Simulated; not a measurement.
**Quasiparticle gap of LaZn3P3 (P6_3/mmc)**

How far does one-shot GW move the HSE06 gap of LaZn3P3 (P6_3/mmc)?

Main program and level: unnamed code; HSE06, then G0W0 on it, plane waves, PAW.

**The experiments to reproduce.**

- Gap 0.4 eV: indirect optical gap from Kubelka-Munk plot (m=2); UV-Vis diffuse reflectance; powder (polycrystalline, solid-state reaction) (“Photoinduced Kondo effect in CeZn3P3”, 2015, arxiv:1509.04909).

Report form: the programs' logs are mostly left out.

In doubt: masses and optical values from hybrid runs of this build are listed as unsure (step 3), which bears on the screening that GW takes from such a start.

### 1. The starting structure

Symmetry: P6_3/mmc, No. 194, hexagonal system. The conventional cell has a = 4.049 Å, b = 4.049 Å, c = 20.184 Å, α = 90.00°, β = 90.00°, γ = 120.00°. Nearest to La lie 6 P at 2.96 Å. Zn has 3 P at 2.34 Å nearest. Nearest to Zn lie 4 P at 2.40 to 2.48 Å. Nearest to P lie 3 Zn at 2.48 Å and 3 La at 2.96 Å. Nearest to P lie 5 Zn at 2.34 to 2.40 Å. Farther neighbours are not listed.

Structure file:

```cif
data_structure
_symmetry_space_group_name_H-M 'P 1'
_symmetry_Int_Tables_number 1
_cell_length_a 4.0490
_cell_length_b 4.0490
_cell_length_c 20.1838
_cell_angle_alpha 90.000
_cell_angle_beta 90.000
_cell_angle_gamma 120.000
_cell_volume 286.57
loop_
_atom_site_label
_atom_site_type_symbol
_atom_site_fract_x
_atom_site_fract_y
_atom_site_fract_z
_atom_site_occupancy
La1 La 0.00000 0.00000 0.50000 1
La2 La 0.00000 0.00000 0.00000 1
Zn3 Zn 0.66667 0.33333 0.25000 1
Zn4 Zn 0.33333 0.66667 0.75000 1
Zn5 Zn 0.66667 0.33333 0.63116 1
Zn6 Zn 0.33333 0.66667 0.36884 1
Zn7 Zn 0.33333 0.66667 0.13116 1
Zn8 Zn 0.66667 0.33333 0.86884 1
P9 P 0.66667 0.33333 0.08964 1
P10 P 0.33333 0.66667 0.91036 1
P11 P 0.33333 0.66667 0.58964 1
P12 P 0.66667 0.33333 0.41036 1
P13 P 0.66667 0.33333 0.75000 1
P14 P 0.33333 0.66667 0.25000 1
```

The cell and positions are those that the Materials Project relaxed with its own functionals (PBE, PBE+U or r2SCAN), kept fixed. Spin-orbit coupling is left out unless a step names it.

### 2. The starting point: HSE06

The screened hybrid is the usual rung above semilocal functionals: a quarter of exact exchange, cut off beyond a few ångström.

This step: DFT, HSE06, plane waves, PAW; PAW set soft_1.

File input.yaml:

```yaml
crystal:
  lattice:
    - [4.049012186, 0.0, 0.0]
    - [-2.024506093, 3.5065474133, 0.0]
    - [0.0, 0.0, 20.18381147]
  atoms:
    - { symbol: La, position: [0.0, 0.0, 0.5] }
    - { symbol: La, position: [0.0, 0.0, 0.0] }
    - { symbol: Zn, position: [0.66666667, 0.33333333, 0.25] }
    - { symbol: Zn, position: [0.33333333, 0.66666667, 0.75] }
    - { symbol: Zn, position: [0.66666667, 0.33333333, 0.63115875] }
    - { symbol: Zn, position: [0.33333333, 0.66666667, 0.36884125] }
    - { symbol: Zn, position: [0.33333333, 0.66666667, 0.13115875] }
    - { symbol: Zn, position: [0.66666667, 0.33333333, 0.86884125] }
    - { symbol: P, position: [0.66666667, 0.33333333, 0.08963959] }
    - { symbol: P, position: [0.33333333, 0.66666667, 0.91036041] }
    - { symbol: P, position: [0.33333333, 0.66666667, 0.58963959] }
    - { symbol: P, position: [0.66666667, 0.33333333, 0.41036041] }
    - { symbol: P, position: [0.66666667, 0.33333333, 0.75] }
    - { symbol: P, position: [0.33333333, 0.66666667, 0.25] }
kpoints:
  mp_grid: { grid: [6, 6, 2] }
  band_path:
    path:
      - [0.0, 0.0, 0.0]
      - [0.5, 0.0, 0.0]
      - [0.33333333, 0.33333333, 0.0]
      - [0.0, 0.0, 0.5]
      - [0.5, 0.0, 0.5]
      - [0.33333333, 0.33333333, 0.5]
    npoints: 1
hamiltonian:
  xc: hse06
  pseudopotentials: { kind: paw, paw: { folder: soft_1 } }
scf:
  occupations: { method: fixed }
  n_extra_bands: 8
output:
  eigenvalues: true
```

Run with:

```bash
> dft run input.yaml --threads 3 --pin off --max-ram 92160MiB --backend cuda --events-out ev --progress --plain --runs-dir out --devices 1 --max-vram 13GiB
```

Wall time 2.1 min (1 × NVIDIA H100 80GB HBM3 (shared by 6 runs) with 3 threads of AMD EPYC 7R13 (Zen 3), shared host); peak memory 2.4 GiB.

This step gave:

* gap: 0.6493 eV
* valence top at: Γ
* conduction bottom at: M
* least direct gap: 1.777 eV
* exact-exchange fraction: 0.25

The gap is indirect, with the least direct gap 1.13 eV higher.

### 3. G0W0 on the 6×6×2 mesh

Now the one-shot GW correction: screening in the RPA, then the self-energy of the levels asked for. This step takes PAW set soft_1 files.

This step: G0W0 on HSE06, plane waves, PAW; PAW set soft_1.

input.yaml, as its differences from that of step 2:

```diff
@@ -22,11 +22,2 @@
   mp_grid: { grid: [6, 6, 2] }
-  band_path:
-    path:
-      - [0.0, 0.0, 0.0]
-      - [0.5, 0.0, 0.0]
-      - [0.33333333, 0.33333333, 0.0]
-      - [0.0, 0.0, 0.5]
-      - [0.5, 0.0, 0.5]
-      - [0.33333333, 0.33333333, 0.5]
-    npoints: 1
 hamiltonian:
@@ -36,4 +27,7 @@
   occupations: { method: fixed }
-  n_extra_bands: 8
-output:
-  eigenvalues: true
+gw:
+  n_empty_bands: 1077
+  ecut_chi: 140.0
+  qp_bands: [v4, c4]
+  qp_kpoints: band_edges
+  screening: { model: contour_deformation }
```

Elapsed: 9.2 min, on 1 × NVIDIA H100 80GB HBM3 (shared by 6 runs) with 3 threads; peak memory 7.1 GiB; 14 min of CPU time.

This step gave:

| Quantity | Value |
| --- | --- |
| bands summed | 1139 |
| RPA ε∞ on this mesh (eigenvalues) | 9.573, 10.43, 10.43 |
| plane waves in the screening matrix | 1047 |
| q-points in the mesh | 72 |
| G0W0 gap on the mesh | 0.7502 eV |
| k of the valence top | 0, 0, 0 |
| k of the conduction bottom | 0, -0.5, 0 |
| starting gap on the mesh | 0.6495 eV |
| Z at the valence top | 0.7801 |
| Z at the conduction bottom | 0.7917 |
| least direct G0W0 gap on the computed points | 1.880 eV |

The gap on the mesh goes from 0.65 eV to 0.75 eV, a correction of +0.10 eV. Between the two edge states, bare exchange in place of the xc potential would open the gap by 4.96 eV, and correlation takes back 4.86 eV.

Limits: finite bands, cutoff and mesh; f levels unsure; no spin-orbit coupling. v1 is the top filled band, c1 the lowest empty one. Levels before and after the correction, in eV, zero at the valence-band top of each column:

```csv
,conduction bottom,valence top
HSE06,0.65,0.00
G0W0,0.75,0.00
```

```csv
,level,occupation,energy (eV)
HSE06,Γ v3,2,-0.232
HSE06,Γ v2-v1,2,0.000
HSE06,Γ c1,0,1.798
HSE06,Γ c2,0,1.945
HSE06,Γ c3,0,2.153
HSE06,(0 -0.5 0) v3,2,-1.369
HSE06,(0 -0.5 0) v2,2,-1.280
HSE06,(0 -0.5 0) v1,2,-1.128
HSE06,(0 -0.5 0) c1,0,0.649
HSE06,(0 -0.5 0) c2,0,0.858
HSE06,(0 -0.5 0) c3,0,2.424
G0W0,Γ v3,2,-0.273
G0W0,Γ v2-v1,2,0.000
G0W0,Γ c1,0,1.929
G0W0,Γ c2,0,2.203
G0W0,Γ c3,0,2.249
G0W0,(0 -0.5 0) v3,2,-1.322
G0W0,(0 -0.5 0) v2,2,-1.246
G0W0,(0 -0.5 0) v1,2,-1.130
G0W0,(0 -0.5 0) c1,0,0.750
G0W0,(0 -0.5 0) c2,0,0.966
G0W0,(0 -0.5 0) c3,0,2.595
```

Mean over the mesh in bins of 0.25 1/Å. The static inverse dielectric function, diagonal by length of q+G:

```
length of q+G (Å⁻¹)  static inverse dielectric function, diagonal
               0.31                                         0.141
               0.55                                         0.195
               0.79                                         0.258
               1.03                                         0.331
               1.27                                         0.402
               1.51                                         0.473
               1.76                                         0.543
               2.01                                         0.608
               2.25                                         0.664
               2.50                                         0.713
               2.76                                         0.756
               3.00                                         0.792
               3.25                                         0.826
               3.50                                         0.856
               3.75                                         0.881
               4.00                                         0.903
               4.25                                         0.921
               4.50                                         0.935
               4.75                                         0.947
               5.00                                         0.958
               5.25                                         0.966
               5.50                                         0.973
               5.75                                         0.979
               5.97                                         0.983
```

How the two edges are built up, in eV (the quasiparticle level is the starting level plus Σx plus Σc less Vxc):

| run | edge | start | Σx | Σc | Vxc | Z | QP |
| --- | --- | --- | --- | --- | --- | --- | --- |
| G0W0 | valence top | 8.40 | -18.86 | 1.35 | -17.33 | 0.78 | 8.23 |
| G0W0 | conduction bottom | 9.05 | -8.91 | -3.51 | -12.34 | 0.79 | 8.98 |

For a hybrid start, Vxc holds its share of exact exchange.

### 4. Results

| Quantity | Value |
| --- | --- |
| HSE06 gap | 0.65 eV, indirect |
| G0W0 gap on the mesh | 0.75 eV, from k = Γ to k = (0.000, -0.500, 0.000) |
| GW settings | 6×6×2 mesh, 1077 empty bands, screening to 140 eV, PAW set soft_1 files |
| known limits | not at the basis limit; f levels unsure; no spin-orbit coupling |

In words: The correction moves the gap on the mesh from 0.65 eV to 0.75 eV (+0.10 eV): the valence edge shifts by −0.17 eV and the conduction edge by −0.07 eV on the run's own scale. Z is 0.78 and 0.79 at the edges, as usual for well-defined quasiparticles. The GW step took 9.2 min, about 4.5 times the 2.1 min of the HSE06 step. Bands and cutoff are finite, so the gap is not at the basis limit. The miss can reach some tenths of an eV and take either sign; the mesh is an error of its own. Against experiment, by G0W0@HSE06: the gap of 0.75 eV lies +0.35 eV from the measured 0.4 eV (indirect, 2015). The calculation has static nuclei and no excitons; a measured gap holds zero-point and thermal motion, which mostly lowers it. Empty 4f levels lie among the conduction bands. Their place in the start is unsure; it enters the screening, and the edge itself where they lie low. The many-body steps are scalar-relativistic: spin-orbit coupling is not in them.

[Paths, hosts, dates, memory and timing lines, banners, echoed tables and standing remarks are left out of the program output.]

[Logs are printed without paths, hosts, clocks, repeated set-up lines and the standing remarks that a program may print on its own settings, such as how far it seeks lower states.]

[Runs of the session that timed out or met a known fault of the program may be left out.]

[Cells called generated may have been cut or substituted from an entry of the Crystallography Open Database or the Materials Project.]

[Hosts, paths, dates, database ids (printed as entryN), source tags and the programs' standing remarks are cut or masked in the printed files.]
